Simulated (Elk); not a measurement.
**GdPd3: parallel, opposed and spinless runs**

A self-consistent run ends on one state, which hangs on the start. Several orders of GdPd3 are started in Elk and their energies compared.

Calculated with Elk 11.2.3 (patched build); PBE with U = 6.00 eV on Gd f; all-electron APW+lo, Dirac cores, scalar-relativistic bands.

Report form: the programs' logs are mostly left out.

The database entry behind the starting cell differs from later determinations by our own check (about 0.3 % short), so it need not match the best structure at ambient conditions.

**1. Starting point**

It takes space group Pm-3m (No. 221, cubic). The conventional cell has a = 4.080 Å, b = 4.080 Å, c = 4.080 Å, α = 90.00°, β = 90.00°, γ = 90.00°. Gd has 12 Pd at 2.88 Å nearest. Nearest to Pd lie 4 Gd at 2.88 Å and 8 Pd at 2.88 Å. Farther neighbours are not listed.

Coordinates:

```cif
data_structure
_symmetry_space_group_name_H-M 'Pm-3m'
_symmetry_Int_Tables_number 221
_cell_length_a 4.0800
_cell_length_b 4.0800
_cell_length_c 4.0800
_cell_angle_alpha 90.000
_cell_angle_beta 90.000
_cell_angle_gamma 90.000
_cell_volume 67.92
loop_
_atom_site_label
_atom_site_type_symbol
_atom_site_symmetry_multiplicity
_atom_site_Wyckoff_symbol
_atom_site_fract_x
_atom_site_fract_y
_atom_site_fract_z
_atom_site_occupancy
Gd1 Gd 1 a 0.00000 0.00000 0.00000 1
Pd1 Pd 3 c 0.00000 0.50000 0.50000 1
```

**2. Run 1 (ferro +)**

The parallel start comes first: it fits the smallest cell, keeps the most symmetry and shows whether parallel moments form. A Hubbard U of customary size acts on the open shell; it was not fitted to this crystal.

Moments are seeded by fields in the spheres (the last three columns under atoms), set against the wanted direction and reduced each loop.

File elk.in:

```
tasks
  0

xctype
  20

rgkmax
  7.0

nempty
  8

swidth
  0.001837

reducebf
  0.6

epsengy
  1e-05

maxscl
  100

lmaxi
  3

spinpol
  .true.

sppath
  './'

avec
  7.71008258847 0.00000000000 0.00000000000
  0.00000000000 7.71008258847 0.00000000000
  0.00000000000 0.00000000000 7.71008258847

atoms
  2
  'Gd.in'
  1
  0.0000000000 0.0000000000 0.0000000000   0.000000 0.000000 -0.500000
  'Pd.in'
  3
  0.0000000000 0.5000000000 0.5000000000   0.000000 0.000000 0.000000
  0.5000000000 0.0000000000 0.5000000000   0.000000 0.000000 0.000000
  0.5000000000 0.5000000000 0.0000000000   0.000000 0.000000 0.000000

ngridk
  10 10 10

dft+u
  1 1
  1 3 0.220496 0.000000
```

Launch:

```console
OMP_NUM_THREADS=4 elk
```

Run time: 9.3 min. Hardware: 4 threads of Arm Neoverse V2, shared host; peak memory 0.58 GiB.

Spin moment in the muffin-tin sphere by atom:

```
atom  spin moment in the muffin-tin sphere (μB)
 Gd1                                       7.10
 Pd2                                      -0.03
 Pd3                                      -0.03
 Pd4                                      -0.03
```

This step gave:

```
density of states at the Fermi level : 1.048 states/eV/cell
moment between the spheres           : 0.1068 μB
magnetization                        : 7.116 μB
final state                          : ferromagnetic
```

After 30 cycles the largest moment stands at 7.10 μB.

**3. Order 2, typed as antiferro q=(1/2,1/2,1/2) +-**

Reversing part of the moments tests the sign of the couplings between them.

The cell is doubled to 8 atoms to hold this order. Its mesh is chosen so that both cells sample the same points.

File elk.in:

```
tasks
  0

xctype
  20

rgkmax
  7.0

nempty
  8

swidth
  0.001837

reducebf
  0.6

epsengy
  1e-05

maxscl
  100

lmaxi
  3

spinpol
  .true.

sppath
  './'

avec
  15.42016517695 0.00000000000 0.00000000000
  7.71008258847 7.71008258847 0.00000000000
  7.71008258847 0.00000000000 7.71008258847

atoms
  2
  'Gd.in'
  2
  0.0000000000 0.0000000000 0.0000000000   0.000000 0.000000 -0.500000
  0.5000000000 0.0000000000 0.0000000000   0.000000 0.000000 0.500000
  'Pd.in'
  6
  0.5000000000 0.5000000000 0.5000000000   0.000000 0.000000 0.000000
  0.0000000000 0.5000000000 0.5000000000   0.000000 0.000000 0.000000
  0.0000000000 0.0000000000 0.5000000000   0.000000 0.000000 0.000000
  0.5000000000 0.0000000000 0.5000000000   0.000000 0.000000 0.000000
  0.0000000000 0.5000000000 0.0000000000   0.000000 0.000000 0.000000
  0.5000000000 0.5000000000 0.0000000000   0.000000 0.000000 0.000000

ngridk
  5 10 10

dft+u
  1 1
  1 3 0.220496 0.000000
```

Launch:

```console
OMP_NUM_THREADS=4 elk
```

The job ended after 23 min (4 threads; peak memory 0.97 GiB; 82 min of CPU time).

Spin moment in the muffin-tin sphere by atom:

```
atom  spin moment in the muffin-tin sphere (μB)
 Gd1                                      -7.09
 Gd2                                       7.09
 Pd3                                       0.00
 Pd4                                       0.00
 Pd5                                       0.00
 Pd6                                       0.00
 Pd7                                       0.00
 Pd8                                       0.00
```

Numbers from this step:

- density of states at the Fermi level: 2.896 states/eV/cell
- moment between the spheres: 0 μB
- magnetization: 0 μB
- final state: antiferromagnetic

The seeded moments ended reversed as a whole, which leaves the pattern as it was.

It lies 3.99 meV a seeded atom over the first start, and its largest moment is 7.09 μB against 7.10 μB.

**4. Start 3: no spin polarisation**

This run holds no moments, which gives a state to set the others against.

File elk.in:

```
tasks
  0

xctype
  20

rgkmax
  7.0

nempty
  8

swidth
  0.001837

epsengy
  1e-05

maxscl
  100

lmaxi
  3

sppath
  './'

avec
  7.71008258847 0.00000000000 0.00000000000
  0.00000000000 7.71008258847 0.00000000000
  0.00000000000 0.00000000000 7.71008258847

atoms
  2
  'Gd.in'
  1
  0.0000000000 0.0000000000 0.0000000000   0.000000 0.000000 0.000000
  'Pd.in'
  3
  0.0000000000 0.5000000000 0.5000000000   0.000000 0.000000 0.000000
  0.5000000000 0.0000000000 0.5000000000   0.000000 0.000000 0.000000
  0.5000000000 0.5000000000 0.0000000000   0.000000 0.000000 0.000000

ngridk
  10 10 10

dft+u
  1 1
  1 3 0.220496 0.000000
```

Launch:

```console
OMP_NUM_THREADS=4 elk
```

Elapsed: 7.5 min, on 4 threads; peak memory 0.37 GiB.

The run stopped without converging, so none of its numbers is a property of the system.

The energy still jumps by eV from cycle to cycle: the cycles are not settling, and other mixing or another start is needed.

After 100 loops the RMS change of the potential stands at 3e+00 Ha, and it does not fall steadily.

**5. Energies of the orders**

These are free energies at a smearing of 0.05 eV, so its entropy term is in the differences. They are divided by the number of seeded atoms, so that cells of unlike size compare. Wavevectors q in the names are fractions of the reciprocal vectors of the first run's cell.

Orders:

```
                       start        final state  typed order kept  energy over the lowest (meV a seeded atom)  largest sphere moment (μB)  net moment (μB a primitive cell)  DOS at the Fermi level (states/eV a primitive cell)  mesh matched  CPU time (s)
                     ferro +      ferromagnetic               yes                                           0                       7.097                             7.116                                                1.048           yes          1956
antiferro q=(1/2,1/2,1/2) +-  antiferromagnetic               yes                                        3.99                       7.091                                 0                                                1.448           yes          4892
```

**6. Results**

| Item | Value |
| --- | --- |
| lowest state found | ferromagnetic (typed ferro +) |
| largest site moment | 7.10 μB |
| next state | antiferromagnetic, 3.99 meV a seeded atom higher |

In words: The lowest state found is ferromagnetic, reached from the start ferro +, with moments up to 7.10 μB. The two lowest states lie so close that the mesh, the functional or spin–orbit coupling could swap them. 1 start gave no converged result and is missing from the ranking; the run without spin is the one. Only 3 starts are shown; other collinear patterns, canted and longer-period orders are not. The f shell is half filled, so the spin-only picture is fair.

[Logs and program files are shortened in this print: banners, set-up blocks, solver, clock and traceback lines can be left out without a mark of their own.]

[Logs are printed without paths, hosts, clocks, repeated set-up lines and the standing remarks that a program may print on its own settings, such as how far it seeks lower states.]

[Hosts, paths, dates, database ids (printed as entryN), source tags and the programs' standing remarks are cut or masked in the printed files.]

[Where a cell is said to come from a database of computed structures, the database is the Materials Project.]
